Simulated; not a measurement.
# Pulling apart: apex to apex contact, between Pd (111) faces with pyramids

When does the contact break, and what does it conduct before?

The experiment to be reproduced. The histogram of clean palladium break junctions peaks at about 1.8 G0 for a one-atom contact (Csonka et al., Phys. Rev. Lett. (2004), arXiv:cond-mat/0404538).

Main program and level: unnamed code; DFT PBE, plane waves, PAW; relaxation of a junction, electrodes held but for their tips, in the first sound run; inputs show where later runs differ.

## (1) The structure

The cell holds 62 atoms: 62 Pd. Cell: a = 8.358 Å, b = 8.358 Å, c = 21.662 Å, α = 90.0°, β = 90.0°, γ = 60.0°. Regions: lower lead, 31 atoms (31 Pd); upper lead, 31 atoms (31 Pd). The structure is stacked along c, and the current runs across the ab planes.

## (2) Relaxation of the scattering region, displacement -1 Å

The electrodes' tips relax, while 54 atoms stay at the lead's spacing, so that the ends still repeat as a lead. A lower cutoff serves here, since only the geometry is wanted. The trace starts at a displacement of -1.0 Å from the geometry as built.

Input file input.yaml:

```yaml
crystal:
  lattice:
    - [8.3580021536, 0.0, 0.0]
    - [4.1790010768, 7.2382421899, 0.0]
    - [0.0, 0.0, 21.6617747831]
  atoms:
    - { symbol: Pd, position: [0.722222222, 0.722222222, 0.0] }
    - { symbol: Pd, position: [0.722222222, 0.055555556, 0.0] }
    - { symbol: Pd, position: [0.722222222, 0.388888889, 0.0] }
    - { symbol: Pd, position: [0.055555556, 0.722222222, 0.0] }
    - { symbol: Pd, position: [0.055555556, 0.055555556, 0.0] }
    - { symbol: Pd, position: [0.055555556, 0.388888889, 0.0] }
    - { symbol: Pd, position: [0.388888889, 0.722222222, 0.0] }
    - { symbol: Pd, position: [0.388888889, 0.055555556, 0.0] }
    - { symbol: Pd, position: [0.388888889, 0.388888889, 0.0] }
    - { symbol: Pd, position: [0.833333333, 0.833333333, 0.105012635] }
    - { symbol: Pd, position: [0.833333333, 0.166666667, 0.105012635] }
    - { symbol: Pd, position: [0.833333333, 0.5, 0.105012635] }
    - { symbol: Pd, position: [0.166666667, 0.833333333, 0.105012635] }
    - { symbol: Pd, position: [0.166666667, 0.166666667, 0.105012635] }
    - { symbol: Pd, position: [0.166666667, 0.5, 0.105012635] }
    - { symbol: Pd, position: [0.5, 0.833333333, 0.105012635] }
    - { symbol: Pd, position: [0.5, 0.166666667, 0.105012635] }
    - { symbol: Pd, position: [0.5, 0.5, 0.105012635] }
    - { symbol: Pd, position: [0.944444444, 0.944444444, 0.210025271] }
    - { symbol: Pd, position: [0.944444444, 0.277777778, 0.210025271] }
    - { symbol: Pd, position: [0.944444444, 0.611111111, 0.210025271] }
    - { symbol: Pd, position: [0.277777778, 0.944444444, 0.210025271] }
    - { symbol: Pd, position: [0.277777778, 0.277777778, 0.210025271] }
    - { symbol: Pd, position: [0.277777778, 0.611111111, 0.210025271] }
    - { symbol: Pd, position: [0.611111111, 0.944444444, 0.210025271] }
    - { symbol: Pd, position: [0.611111111, 0.277777778, 0.210025271] }
    - { symbol: Pd, position: [0.611111111, 0.611111111, 0.210025271] }
    - { symbol: Pd, position: [0.388888889, 0.388888889, 0.315037906] }
    - { symbol: Pd, position: [0.722222222, 0.388888889, 0.315037906] }
    - { symbol: Pd, position: [0.388888889, 0.722222222, 0.315037906] }
    - { symbol: Pd, position: [0.5, 0.5, 0.397311568] }
    - { symbol: Pd, position: [0.5, 0.5, 0.497675796] }
    - { symbol: Pd, position: [0.611111111, 0.611111111, 0.579949458] }
    - { symbol: Pd, position: [0.277777778, 0.611111111, 0.579949458] }
    - { symbol: Pd, position: [0.611111111, 0.277777778, 0.579949458] }
    - { symbol: Pd, position: [0.388888889, 0.388888889, 0.684962094] }
    - { symbol: Pd, position: [0.388888889, 0.722222222, 0.684962094] }
    - { symbol: Pd, position: [0.388888889, 0.055555556, 0.684962094] }
    - { symbol: Pd, position: [0.722222222, 0.388888889, 0.684962094] }
    - { symbol: Pd, position: [0.722222222, 0.722222222, 0.684962094] }
    - { symbol: Pd, position: [0.722222222, 0.055555556, 0.684962094] }
    - { symbol: Pd, position: [0.055555556, 0.388888889, 0.684962094] }
    - { symbol: Pd, position: [0.055555556, 0.722222222, 0.684962094] }
    - { symbol: Pd, position: [0.055555556, 0.055555556, 0.684962094] }
    - { symbol: Pd, position: [0.5, 0.5, 0.789974729] }
    - { symbol: Pd, position: [0.5, 0.833333333, 0.789974729] }
    - { symbol: Pd, position: [0.5, 0.166666667, 0.789974729] }
    - { symbol: Pd, position: [0.833333333, 0.5, 0.789974729] }
    - { symbol: Pd, position: [0.833333333, 0.833333333, 0.789974729] }
    - { symbol: Pd, position: [0.833333333, 0.166666667, 0.789974729] }
    - { symbol: Pd, position: [0.166666667, 0.5, 0.789974729] }
    - { symbol: Pd, position: [0.166666667, 0.833333333, 0.789974729] }
    - { symbol: Pd, position: [0.166666667, 0.166666667, 0.789974729] }
    - { symbol: Pd, position: [0.611111111, 0.611111111, 0.894987365] }
    - { symbol: Pd, position: [0.611111111, 0.944444444, 0.894987365] }
    - { symbol: Pd, position: [0.611111111, 0.277777778, 0.894987365] }
    - { symbol: Pd, position: [0.944444444, 0.611111111, 0.894987365] }
    - { symbol: Pd, position: [0.944444444, 0.944444444, 0.894987365] }
    - { symbol: Pd, position: [0.944444444, 0.277777778, 0.894987365] }
    - { symbol: Pd, position: [0.277777778, 0.611111111, 0.894987365] }
    - { symbol: Pd, position: [0.277777778, 0.944444444, 0.894987365] }
    - { symbol: Pd, position: [0.277777778, 0.277777778, 0.894987365] }
kpoints:
  mp_grid: { grid: [2, 2, 1] }
scf:
  occupations: { method: fermi_dirac, width: 0.1 }
hamiltonian:
  xc: pbe
relax:
  constraints:
    - { sites: [0, 1, 2, 3, 4, 5, 6, 7, 8, 9, 10, 11, 12, 13, 14, 15, 16, 17, 18, 19, 20, 21, 22, 23, 24, 25, 26, 35, 36, 37, 38, 39, 40, 41, 42, 43, 44, 45, 46, 47, 48, 49, 50, 51, 52, 53, 54, 55, 56, 57, 58, 59, 60, 61] }
  f_tol: 0.06
  max_steps: 35
basis:
  ecutwfc: "350 eV"
```

Command:

```
$ dft run input.yaml --threads 8 --pin off --max-ram 20480MiB --backend cpu --events-out ev --progress --plain --runs-dir out
```

Numbers of over 12 decimals in the logs are rounded to 6 here.

The program printed:

```text
Warning: basis.ecutwfc = 350 eV is below the records' recommended 420 eV, and the density's cutoff is lower with it unless basis.ecutrho_ratio is high enough to keep the records' density cutoff: compare with a run at a higher cutoff
Engine: dft, aarch64-unknown-linux-gnu
Pseudopotentials: kind: paw
Pseudopotential: Pd, paw, valence charge 18, recommended cutoff 420 eV (normal), Pd.paw
Functional definition: PBE
  parameter kappa = 0.804
  parameter beta = 0.066725
  exchange = pbe_x(kappa = kappa, mu = beta*pi^2/3)
  correlation = pbe_c(beta = beta)
Crystal: 62 atoms, lattice volume = 1310.478 Å³
Basis set: ecut = 350 eV, 19525 PW (Γ), exchange–correlation on 108×108×270 points (8 copies of the dense FFT grid, shifted against one another)
Bands: 670, of which v1, the nominal top of the filled ones, is band 558 counted from 1 (557 counted from 0)
Symmetry: 12 space group operations
Space group: P-3m1 (ITA 164), of the structure as read, at distance tolerance 1.1e-4 Å
k-points: 2 of 4
Non-local potential: Pd, projectors of the file, l = 0: 2, l = 1: 2, l = 2: 2, l = 3: 1
PAW form: soft (Blöchl's): semilocal exchange-correlation on the pseudo side does not see the compensation charge
PAW one-centre angular grid: Pd, 590 points (default); XC on 64 Gauss nodes
Initial density: superposition of atomic densities (neutral atoms: chi_scale 0, normalization atom), corrected by the library's trained network
Initial wavefunctions: pseudopotential atomic-orbital guess
Functional: x = pbe(κ = 0.804, μ = 0.219515), c = pbe(β = 0.066725)
SCF iter   1: F=—  HF=-432301.514939 eV  |F-HF|=—  |Δ(HF+E_count)|=         —  Δρ=1.57e-2  dr2=4.58e1  ethr=1.77e-3  ⟨swp⟩=6.0  Hψ=4437  notcnv=0  defer=122
preconditioner: auto → LDOS  [metal: Δε(μ)=0.026 eV  Ē_g=7.302 eV  σ=0.100 eV  W_gap=0.07  n_scr=414 (ndim 8)  ℏωp=25.5 eV  f_vac=0.239  D(μ)=126.91/eV (n_scr^D=1684)  β→1.0]
SCF iter   2: F=—  HF=-432301.147469 eV  |F-HF|=—  |Δ(HF+E_count)|=   3.67e-1  Δρ=4.33e-3  dr2=1.30e0  ethr=1.77e-3  ⟨swp⟩=2.0  Hψ=1567  notcnv=0  defer=130
SCF iter   3: F=—  HF=-432301.181933 eV  |F-HF|=—  |Δ(HF+E_count)|=   3.45e-2  Δρ=2.48e-3  dr2=2.08e-1  ethr=1.17e-4  ⟨swp⟩=2.0  Hψ=1901  notcnv=0  defer=133
SCF iter   4: F=—  HF=-432301.163911 eV  |F-HF|=—  |Δ(HF+E_count)|=   1.80e-2  Δρ=1.05e-3  dr2=4.24e-2  ethr=1.87e-5  ⟨swp⟩=2.0  Hψ=2210  notcnv=0  defer=133
SCF iter   5: F=—  HF=-432301.161409 eV  |F-HF|=—  |Δ(HF+E_count)|=   2.50e-3  Δρ=4.05e-4  dr2=5.92e-3  ethr=3.80e-6  ⟨swp⟩=2.0  Hψ=1696  notcnv=0  defer=130
SCF iter   6: F=—  HF=-432301.161072 eV  |F-HF|=—  |Δ(HF+E_count)|=   3.37e-4  Δρ=2.00e-4  dr2=1.12e-3  ethr=5.30e-7  ⟨swp⟩=2.0  Hψ=1921  notcnv=0  defer=130
SCF iter   7: F=—  HF=-432301.161077 eV  |F-HF|=—  |Δ(HF+E_count)|=   4.97e-6  Δρ=1.03e-4  dr2=3.80e-4  ethr=1.00e-7  ⟨swp⟩=2.0  Hψ=1867  notcnv=0  defer=130
SCF iter   8: F=-432301.160994 eV  HF=-432301.161073 eV  |F-HF|=7.93e-5  |Δ(HF+E_count)|=   3.87e-6  Δρ=4.81e-5  dr2=8.40e-5  ethr=8.06e-9  ⟨swp⟩=3.0  Hψ=3731  notcnv=0
SCF 1 converged in 8 iterations: F = -432301.160994 eV  dr2 = 8.40e-5
  greatest PAW one-centre occupation: 0.999 electrons in one spin orbital (limit 2), on the Pd atom at site 33 (counted from 0), in its partial waves of l = 0
relax step   1: F+E_penalty+E_count = -432301.16099351 eV  Δ(F+E_penalty+E_count) = +0.000e0 eV  max|allowed force component| = 1.553e0 eV/Å  Δτ_max = 0.0000 Å  (8 SCF iters, dr2 threshold 9.00e-5 eV, accepted)
Initial density: handed on by an earlier stage of this run
Initial wavefunctions: those handed on with the density
iter 1 solved again at ethr=5.42e-4 eV; its pass at ethr=3.10e-3 eV (dr2=6.05e0 eV) is discarded
SCF iter   1: F=—  HF=-432302.565211 eV  |F-HF|=—  |Δ(HF+E_count)|=         —  Δρ=1.59e-2  dr2=4.91e0  ethr=5.42e-4  ⟨swp⟩=1.0  Hψ=4429  notcnv=0  defer=138
preconditioner: auto → LDOS  [metal: Δε(μ)=0.028 eV  Ē_g=7.345 eV  σ=0.100 eV  W_gap=0.07  n_scr=414 (ndim 8)  ℏωp=25.5 eV  f_vac=0.242  D(μ)=128.78/eV (n_scr^D=1684)  β→1.0]
SCF iter   2: F=—  HF=-432302.287380 eV  |F-HF|=—  |Δ(HF+E_count)|=   2.78e-1  Δρ=5.33e-3  dr2=7.39e-1  ethr=4.40e-4  ⟨swp⟩=2.0  Hψ=1961  notcnv=0  defer=138
SCF iter   3: F=—  HF=-432302.301154 eV  |F-HF|=—  |Δ(HF+E_count)|=   1.38e-2  Δρ=4.06e-3  dr2=4.56e-1  ethr=6.62e-5  ⟨swp⟩=2.5  Hψ=2450  notcnv=0  defer=138
SCF iter   4: F=—  HF=-432302.209913 eV  |F-HF|=—  |Δ(HF+E_count)|=   9.12e-2  Δρ=1.28e-3  dr2=4.29e-2  ethr=4.08e-5  ⟨swp⟩=2.0  Hψ=2233  notcnv=0  defer=138
SCF iter   5: F=—  HF=-432302.207729 eV  |F-HF|=—  |Δ(HF+E_count)|=   2.18e-3  Δρ=4.78e-4  dr2=6.96e-3  ethr=3.84e-6  ⟨swp⟩=2.0  Hψ=1992  notcnv=0  defer=138
SCF iter   6: F=—  HF=-432302.207659 eV  |F-HF|=—  |Δ(HF+E_count)|=   7.03e-5  Δρ=2.30e-4  dr2=1.82e-3  ethr=6.24e-7  ⟨swp⟩=2.0  Hψ=1860  notcnv=0  defer=138
SCF iter   7: F=—  HF=-432302.207624 eV  |F-HF|=—  |Δ(HF+E_count)|=   3.50e-5  Δρ=1.06e-4  dr2=5.40e-4  ethr=1.63e-7  ⟨swp⟩=2.0  Hψ=1794  notcnv=0  defer=138
SCF iter   8: F=-432302.207536 eV  HF=-432302.207600 eV  |F-HF|=6.42e-5  |Δ(HF+E_count)|=   2.36e-5  Δρ=5.22e-5  dr2=7.04e-5  ethr=8.96e-9  ⟨swp⟩=3.0  Hψ=3824  notcnv=0
SCF 2 converged in 8 iterations: F = -432302.207536 eV  dr2 = 7.04e-5
  greatest PAW one-centre occupation: 0.999 electrons in one spin orbital (limit 2), on the Pd atom at site 34 (counted from 0), in its partial waves of l = 0
relax step   2: F+E_penalty+E_count = -432302.20753596 eV  Δ(F+E_penalty+E_count) = -1.047e0 eV  max|allowed force component| = 2.487e-1 eV/Å  Δτ_max = 0.1956 Å  (8 SCF iters, dr2 threshold 1.00e-4 eV, accepted)
SCF iter   1: F=—  HF=-432302.261031 eV  |F-HF|=—  |Δ(HF+E_count)|=         —  Δρ=3.03e-3  dr2=4.87e-1  ethr=1.68e-4  ⟨swp⟩=3.0  Hψ=2305  notcnv=0  defer=138
preconditioner: auto → LDOS  [metal: Δε(μ)=0.039 eV  Ē_g=7.350 eV  σ=0.100 eV  W_gap=0.10  n_scr=414 (ndim 8)  ℏωp=25.5 eV  f_vac=0.241  D(μ)=128.09/eV (n_scr^D=1684)  β→1.0]
SCF iter   2: F=—  HF=-432302.253689 eV  |F-HF|=—  |Δ(HF+E_count)|=   7.34e-3  Δρ=1.35e-3  dr2=4.72e-2  ethr=4.37e-5  ⟨swp⟩=2.0  Hψ=2169  notcnv=0  defer=138
SCF iter   3: F=—  HF=-432302.246729 eV  |F-HF|=—  |Δ(HF+E_count)|=   6.96e-3  Δρ=6.29e-4  dr2=2.31e-2  ethr=4.23e-6  ⟨swp⟩=2.5  Hψ=1974  notcnv=0  defer=138
SCF iter   4: F=—  HF=-432302.244564 eV  |F-HF|=—  |Δ(HF+E_count)|=   2.16e-3  Δρ=3.45e-4  dr2=3.27e-3  ethr=2.07e-6  ⟨swp⟩=2.0  Hψ=1841  notcnv=0  defer=138
SCF iter   5: F=—  HF=-432302.244679 eV  |F-HF|=—  |Δ(HF+E_count)|=   1.15e-4  Δρ=1.60e-4  dr2=8.16e-4  ethr=2.93e-7  ⟨swp⟩=2.0  Hψ=1857  notcnv=0  defer=138
[...]
greatest PAW one-centre occupation: 0.999 electrons in one spin orbital (limit 2), on the Pd atom at site 27 (counted from 0), in its partial waves of l = 0
relax step   4: F+E_penalty+E_count = -432302.24640283 eV  Δ(F+E_penalty+E_count) = -1.764e-3 eV  max|allowed force component| = 2.207e-2 eV/Å  Δτ_max = 0.0071 Å  (9 SCF iters, accepted)
SCF converged after 9 iterations
Free energy (F): -432302.246403 eV
Harris-Foulkes:  -432302.246403 eV  (|F-HF|=2.56e-8)
Internal energy: -432298.170707 eV  (E = F + TS)
E sigma→0 (E₀):  -432300.208555 eV
Entropy (-TS):   -4.075696 eV (-65.737 meV/atom)
Fermi energy:    12.248460 eV
--- Per-component energies (eV) ---
  E_band       = -16634.137184
  E_kinetic    = 31835.215867
  E_local      = -577613.425256  (includes V_loc(G=0)·N_el)
  E_nonlocal   = 13454.723066
  E_hartree    = 274602.492809
  E_xc         = -10430.542419
  E_vxc        = -13081.304268  (∫ρ·V_xc dr)
  E_paw        = -232516.754005  (= ΣΔE_a)
  E_vpaw       = -20434.352034  (= ΣTr[D̂ρ^β])
  E_aug_tail   = 0.030090  (compensation charges beyond the density's cutoff)
  E_ewald      = 68370.089142
  E_smearing   = -4.075696  (= −TS)
  E_closure    = 0.000000  (closes the sum)
  Σ components = -432302.246403   (vs F -432302.246403, Δ=0.00e0)
--- Forces (eV/Å), atoms counted from 1 ---
  atom   1  Pd    -0.03095764    -0.01787340     0.02398167
  atom   2  Pd     0.00000000     0.03574680     0.02398167
  atom   3  Pd     0.02681197    -0.01547990     0.03429243
  atom   4  Pd     0.03095764    -0.01787340     0.02398167
  atom   5  Pd    -0.01132912    -0.00654087    -0.04753164
  atom   6  Pd    -0.00000000     0.01308174    -0.04753164
  atom   7  Pd     0.00000000     0.03095979     0.03429243
  atom   8  Pd     0.01132912    -0.00654087    -0.04753164
  atom   9  Pd    -0.02681197    -0.01547990     0.03429243
  atom  10  Pd    -0.00000000    -0.00000000    -0.03501485
  atom  11  Pd    -0.02666677    -0.01622927     0.00467281
  atom  12  Pd     0.00072157     0.03120874     0.00467281
  atom  13  Pd    -0.02738835    -0.01497947     0.00467281
  atom  14  Pd     0.00000000     0.00000000     0.06738318
  atom  15  Pd    -0.00072157     0.03120874     0.00467281
  atom  16  Pd     0.02738835    -0.01497947     0.00467281
  atom  17  Pd     0.02666677    -0.01622927     0.00467281
  atom  18  Pd    -0.00000000    -0.00000000    -0.19720314
  atom  19  Pd     0.04531565     0.02616300     0.11882433
  atom  20  Pd     0.31604327    -0.18246766    -0.08189926
  atom  21  Pd     0.00000000    -0.05232600     0.11882433
  atom  22  Pd     0.00000000     0.36493533    -0.08189926
  atom  23  Pd    -0.31604327    -0.18246766    -0.08189926
  atom  24  Pd    -0.38169322     0.22037068    -0.28283036
  atom  25  Pd    -0.04531565     0.02616300     0.11882433
  atom  26  Pd    -0.00000000    -0.44074136    -0.28283036
  atom  27  Pd     0.38169322     0.22037068    -0.28283036
  atom  28  Pd    -0.00081901    -0.00047286    -0.00271365
  atom  29  Pd     0.00081901    -0.00047286    -0.00271365
  atom  30  Pd     0.00000000     0.00094572    -0.00271365
  atom  31  Pd     0.00000000     0.00000000    -0.02207450
  atom  32  Pd     0.00000000    -0.00000000     0.02207450
  atom  33  Pd     0.00081901     0.00047286     0.00271365
  atom  34  Pd    -0.00081901     0.00047286     0.00271365
  atom  35  Pd     0.00000000    -0.00094572     0.00271365
  atom  36  Pd    -0.38169322    -0.22037068     0.28283036
  atom  37  Pd     0.00000000     0.44074136     0.28283036
  atom  38  Pd     0.04531565    -0.02616300    -0.11882433
  atom  39  Pd     0.38169322    -0.22037068     0.28283036
  atom  40  Pd     0.31604327     0.18246766     0.08189926
[...]
atom  51  Pd    -0.00072157    -0.03120874    -0.00467281
  atom  52  Pd     0.02666677     0.01622927    -0.00467281
  atom  53  Pd     0.00000000     0.00000000     0.03501485
  atom  54  Pd     0.02681197     0.01547990    -0.03429243
  atom  55  Pd    -0.01132912     0.00654087     0.04753164
  atom  56  Pd    -0.00000000    -0.03095979    -0.03429243
  atom  57  Pd     0.00000000    -0.01308174     0.04753164
  atom  58  Pd     0.01132912     0.00654087     0.04753164
  atom  59  Pd    -0.03095764     0.01787340    -0.02398167
  atom  60  Pd    -0.02681197     0.01547990    -0.03429243
  atom  61  Pd    -0.00000000    -0.03574680    -0.02398167
  atom  62  Pd     0.03095764     0.01787340    -0.02398167
  max |Σ_I F_I| component: 1.08e-16 eV/Å
--- Relaxed structure (4 steps of the walk, 4 accepted, 0 SCFs on fresh bases) ---
  F+E_penalty+E_count = -432302.24640283 eV   max|allowed force component| = 2.207e-2 eV/Å
  atoms:
    - { symbol: Pd, position: [0.722222, 0.722222, -2.0967741678228562e-10] }
    - { symbol: Pd, position: [0.722222, 0.055556, -2.0967741678228562e-10] }
    - { symbol: Pd, position: [0.722222, 0.388889, -2.0967741678228562e-10] }
    - { symbol: Pd, position: [0.055556, 0.722222, -2.0967741678228562e-10] }
    - { symbol: Pd, position: [0.055556, 0.055556, -2.0967741678228562e-10] }
    - { symbol: Pd, position: [0.055556, 0.388889, -2.0967741678228562e-10] }
    - { symbol: Pd, position: [0.388889, 0.722222, -2.0967741678228562e-10] }
    - { symbol: Pd, position: [0.388889, 0.055556, -2.0967741678228562e-10] }
    - { symbol: Pd, position: [0.388888889, 0.388889, -2.0967741678228562e-10] }
    - { symbol: Pd, position: [0.833333, 0.833333, 0.105013] }
    - { symbol: Pd, position: [0.833333, 0.166667, 0.105013] }
    - { symbol: Pd, position: [0.833333, 0.5, 0.105013] }
    - { symbol: Pd, position: [0.166667, 0.833333, 0.105013] }
    - { symbol: Pd, position: [0.166667, 0.166667, 0.105013] }
    - { symbol: Pd, position: [0.166667, 0.5, 0.105013] }
    - { symbol: Pd, position: [0.5, 0.833333, 0.105013] }
    - { symbol: Pd, position: [0.500000, 0.166667, 0.105013] }
    - { symbol: Pd, position: [0.5, 0.5, 0.105013] }
    - { symbol: Pd, position: [0.944444, 0.944444, 0.210025] }
    - { symbol: Pd, position: [0.944444, 0.277778, 0.210025] }
    - { symbol: Pd, position: [0.944444, 0.611111, 0.210025] }
    - { symbol: Pd, position: [0.277778, 0.944444, 0.210025] }
    - { symbol: Pd, position: [0.277778, 0.277778, 0.210025] }
    - { symbol: Pd, position: [0.277777778, 0.611111, 0.210025] }
    - { symbol: Pd, position: [0.611111, 0.944444, 0.210025] }
    - { symbol: Pd, position: [0.611111111, 0.277778, 0.210025] }
    - { symbol: Pd, position: [0.611111111, 0.611111, 0.210025] }
    - { symbol: Pd, position: [0.383249, 0.383249, 0.307080] }
    - { symbol: Pd, position: [0.733503, 0.383249, 0.307080] }
    - { symbol: Pd, position: [0.383249, 0.733503, 0.307080] }
    - { symbol: Pd, position: [0.5, 0.5, 0.392952] }
    - { symbol: Pd, position: [0.5, 0.5, 0.502036] }
    - { symbol: Pd, position: [0.616751, 0.616751, 0.587907] }
    - { symbol: Pd, position: [0.266497, 0.616751, 0.587907] }
    - { symbol: Pd, position: [0.616751, 0.266497, 0.587907] }
    - { symbol: Pd, position: [0.388888889, 0.388889, 0.684962] }
    - { symbol: Pd, position: [0.388889, 0.722222, 0.684962] }
    - { symbol: Pd, position: [0.388889, 0.055556, 0.684962] }
    - { symbol: Pd, position: [0.722222, 0.388889, 0.684962] }
    - { symbol: Pd, position: [0.722222, 0.722222, 0.684962] }
[...]
- { symbol: Pd, position: [0.166667, 0.5, 0.789975] }
    - { symbol: Pd, position: [0.166667, 0.833333, 0.789975] }
    - { symbol: Pd, position: [0.166667, 0.166667, 0.789975] }
    - { symbol: Pd, position: [0.611111111, 0.611111, 0.894987] }
    - { symbol: Pd, position: [0.611111, 0.944444, 0.894987] }
    - { symbol: Pd, position: [0.611111111, 0.277778, 0.894987] }
    - { symbol: Pd, position: [0.944444, 0.611111, 0.894987] }
    - { symbol: Pd, position: [0.944444, 0.944444, 0.894987] }
    - { symbol: Pd, position: [0.944444, 0.277778, 0.894987] }
    - { symbol: Pd, position: [0.277777778, 0.611111, 0.894987] }
    - { symbol: Pd, position: [0.277778, 0.944444, 0.894987] }
    - { symbol: Pd, position: [0.277778, 0.277778, 0.894987] }
```

Elapsed: 63 s, on 8 threads of Arm Neoverse V2, shared host; peak memory 4.9 GiB.

Relaxation path:

| step | energy less that of the first step (eV) | largest force component (eV/Å) |
| --- | --- | --- |
| 1 | 0.0000 | 1.5534 |
| 2 | -1.0465 | 0.2487 |
| 3 | -1.0836 | 0.1646 |
| 4 | -1.0854 | 0.0221 |

Forces are held to the 12 operations that the run works with; a distortion that breaks them can't arise in this run.

The atoms that moved most (Å):

| atom | dx | dy | dz | length |
| --- | --- | --- | --- | --- |
| Pd33 | 0.071 | 0.041 | 0.172 | 0.191 |
| Pd34 | -0.071 | 0.041 | 0.172 | 0.191 |
| Pd35 | 0.000 | -0.082 | 0.172 | 0.191 |
| Pd30 | 0.000 | 0.082 | -0.172 | 0.191 |
| Pd28 | -0.071 | -0.041 | -0.172 | 0.191 |
| Pd29 | 0.071 | -0.041 | -0.172 | 0.191 |
| Pd32 | 0.000 | 0.000 | 0.094 | 0.094 |
| Pd31 | 0.000 | 0.000 | -0.094 | 0.094 |

This step gave:

```
energy at zero smearing : -432300.2086 eV
```

The largest force component on a free atom ends at 0.022 eV/Å, under the limit of 0.06. 

(Part 1 of 6 ends here.)

[Logs are printed without paths, hosts, clocks, repeated set-up lines and the standing remarks that a program may print on its own settings, such as how far it seeks lower states.]

[Hosts, paths, dates, database ids (printed as entryN), source tags and the programs' standing remarks are cut or masked in the printed files.]
